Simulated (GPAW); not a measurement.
# Bands by layer and vacuum level of the (110) face of fcc Ca (8-atom slab), part 3 of 3

Aim: the bands that angle-resolved photoemission would see on the (110) face of fcc Ca (8-atom slab), and the vacuum level.

GPAW 26.7.0; DFT, PBEsol, PAW datasets of GPAW, plane waves, scalar-relativistic.

So far, work function, upper face (eV): step 2 (relaxation) 2.84.

## Step 3: Layer-resolved bands, DOS and potential (continued)

Peaks of A(k,E) at the labelled points: for each region the eleven nearest the zero at most, each over 6 % of that point's highest, and the highest may be left out; weight and spread sum the levels within three half widths or 0.3 eV, so near peaks share levels. Peaks of the spectral function, the first 40 of 95 rows:

```csv
point,weight on,E (eV),A (1/eV),weight near the peak,rms spread of levels (eV)
X,total,-2.62,7.016,2,0
X,total,-2.28,7.183,2,0
X,total,-1.74,6.903,2,0
X,total,-1.16,6.743,2,0
X,total,0,7,2,0
X,total,0.42,7.326,2,0
X,total,0.86,7.786,2,0
X,total,1.22,10.17,4,0.062
X,top,-2.6,1.12,0.288,0
X,top,-2.28,2.127,0.617,0
X,top,-1.74,2.141,0.629,0
X,top,-1.16,1.58,0.46,0
X,top,0,2.098,0.596,0
X,top,0.42,2.422,0.672,0
X,top,0.86,2.202,0.562,0
X,top,1.3,3.692,1.207,0.05
X,middle,-2.62,3.501,1.06,0
X,middle,-2.3,1.451,0.338,0
X,middle,-1.74,2.264,0.66,0
X,middle,-1.16,2.523,0.758,0
X,middle,0,1.635,0.458,0
X,middle,0.42,1.983,0.544,0
X,middle,0.86,2.204,0.556,0
X,middle,1.18,3.683,1.094,0.014
Γ,total,-2.06,3.374,1,0
Γ,total,-1.16,3.476,1,0
Γ,total,-0.36,6.458,3,0.129
Γ,total,-0.1,4.778,3,0.129
Γ,total,0.32,7.143,3,0.135
Γ,total,0.7,11.55,6,0.141
Γ,total,1,12.66,7,0.179
Γ,total,1.28,5.672,4,0.118
Γ,top,-2.88,1.072,0.32,0
Γ,top,-2.06,0.857,0.252,0
Γ,top,-1.16,0.969,0.28,0
Γ,top,-0.34,1.678,0.822,0.128
Γ,top,-0.1,1.491,0.822,0.128
Γ,top,0.32,2.105,0.704,0.093
Γ,top,0.7,2.678,1.183,0.142
Γ,top,1.04,4.201,1.657,0.113
```

The planar mean, electrostatic potential oscillates, so the rows of the table below give means over windows of 1.86 Å about each position, cut where the curve ends. Its maxima inside the range that stand out by 2 % of the span (Å: eV): 9.2: -1.52, 11.1: -0.945, 12.9: -1.08, 14.9: -0.749, 16.9: -1.07, 18.7: -0.949, 20.6: -1.53. Its minima: 8.3: -6.50, 10.2: -6.17, 12.0: -6.20, 13.9: -6.15, 16.0: -6.15, 17.8: -6.20, 19.7: -6.17, 21.5: -6.50.

From the Fermi level. Table of planar mean, electrostatic potential by z; means over each step:

```csv
z (Å),"planar mean, electrostatic potential (eV)"
0.93,2.85
2.79,2.85
4.65,2.82
6.51,1.97
8.37,-3.47
10.23,-3.36
12.09,-3.34
13.95,-3.29
15.81,-3.28
17.67,-3.34
19.53,-3.35
21.39,-3.52
23.25,1.86
25.11,2.82
26.97,2.85
28.83,2.85
```

The DOS has structure finer than the step of the table below, so its rows give means over 1 eV, whole bins alone (the curve runs from -24 to 1 eV). Peaks (eV: height): -23.7: 40.0, -22.9: 115.

DOS against E, zero at the Fermi level; means over each step:

E (eV), DOS (states/eV/cell) and a bar:
```
      -23         37 ##############################
      -22          0 
      -21          0 
      -20          0 
      -19          0 
      -18          0 
      -17          0 
      -16          0 
      -15          0 
      -14          0 
      -13          0 
      -12          0 
      -11          0 
      -10          0 
       -9          0 
       -8          0 
       -7          0 
       -6          0 
       -5          0 
       -4          0 
       -3          2 ##
       -2          4 ###
       -1          6 #####
        0         11 ########
```

Electrostatic potential energy averaged over the atom's compensation charge by atom:

```csv
atom,electrostatic potential energy averaged over the atom's compensation charge (eV)
Ca1,-90.0
Ca2,-89.2
Ca3,-89.2
Ca4,-89.2
Ca5,-89.2
Ca6,-89.2
Ca7,-89.2
Ca8,-90.0
```

States with weight above 0.08 nearest the zero at X of the zone, within the window kept, -3.9 to 1.5 eV (levels that the program groups as degenerate share a row):

```csv
E (eV),"weight, total","weight, top","weight, middle"
-2.62,2.00,0.29,1.06
-2.28,2.00,0.62,0.34
-1.74,2.00,0.63,0.66
-1.16,2.00,0.46,0.76
0.00,2.00,0.60,0.46
0.42,2.00,0.67,0.54
0.86,2.00,0.56,0.56
1.19,2.00,0.24,1.08
1.31,2.00,0.96,0.01
```

States with weight above 0.08 nearest the zero at Γ of the zone, within the window kept, -3.9 to 1.5 eV (levels that the program groups as degenerate share a row):

```csv
E (eV),"weight, total","weight, top","weight, middle"
-0.40,1.00,0.15,0.55
-0.32,1.00,0.33,0.26
-0.09,1.00,0.33,0.14
0.28,1.00,0.29,0.22
0.36,1.00,0.34,0.29
0.59,1.00,0.08,0.66
0.68,1.00,0.27,0.21
0.70,1.00,0.34,0.12
0.79,1.00,0.02,0.84
0.94,1.00,0.22,0.46
```

States with weight above 0.08 nearest the zero at Y of the zone, within the window kept, -3.9 to 1.5 eV (levels that the program groups as degenerate share a row):

```csv
E (eV),"weight, total","weight, top","weight, middle"
-1.20,2.00,0.60,0.34
-0.78,2.00,0.52,0.85
-0.33,2.00,0.58,0.58
0.54,2.00,0.66,0.45
0.55,2.00,0.94,0.03
0.66,2.00,0.31,0.80
0.81,2.00,0.35,1.14
0.91,2.00,0.68,0.39
1.07,2.00,0.26,0.97
1.28,2.00,0.27,1.17
```

States with weight above 0.08 nearest the zero at S of the zone, within the window kept, -3.9 to 1.5 eV (levels that the program groups as degenerate share a row):

```csv
E (eV),"weight, total","weight, top","weight, middle"
-0.93,2.00,0.30,1.05
-0.55,2.00,0.60,0.30
-0.24,2.00,0.41,0.79
-0.18,2.00,0.42,0.67
0.00,2.00,0.37,1.06
0.04,2.00,0.60,0.77
0.41,2.00,0.65,0.58
0.59,2.00,0.50,0.63
0.84,2.00,0.70,0.37
1.13,2.00,0.64,0.57
```

The largest force component on a free atom is 0.033 eV/Å, a little over the usual target of 0.03 eV/Å.

## Step 4: What came out

- work function: 2.85 eV
- states held at the top: 0.55 eV at Y (47 % on each face); 1.05 eV at Γ (51 % on each face); 1.31 eV at X (48 % on each face)

**Reading.** The Fermi level of the (110) face of fcc Ca (8-atom slab) lies 2.85 eV below the vacuum. 3 levels of weight over 0.3 between −3.0 and 1.5 eV at the labelled points keep to the outer layers (over 36 % in the top region, under 6 % in the middle), as surface states do (in so thin a slab a quantum-well level with a node in the middle can look the same); of these the nearest to the zero is at 0.55 eV (Y), an empty state that only inverse or two-photon photoemission would see. Small or evenly spaced maxima in the DOS and spectra can be ripples of the k-mesh or the slab's few quantum-well levels. The slab's own atoms span 13.2 Å, so bulk bands appear as a few quantum-well levels, and states of the two faces can mix.

Run times and hardware (GPAW, PBEsol, Ca, 8 atoms, cutoff 420 eV), all on 4 MPI ranks of Intel Xeon Platinum 8488C (Sapphire Rapids), shared host:

| run | k-mesh | wall time |
| --- | --- | --- |
| relaxation | 6×8×1 | 9 min |
| SCF and bands | 8×10×1 | 20 min |

[Logs are printed without paths, hosts, clocks, repeated set-up lines and the standing remarks that a program may print on its own settings, such as how far it seeks lower states.]

[Hosts, paths, dates, database ids (printed as entryN), source tags and the programs' standing remarks are cut or masked in the printed files.]

[Maps of the electrostatic potential energy from the unnamed code leave out the sawtooth potential of an applied field or a dipole correction, so their vacuum need not be flat; work functions include it.]
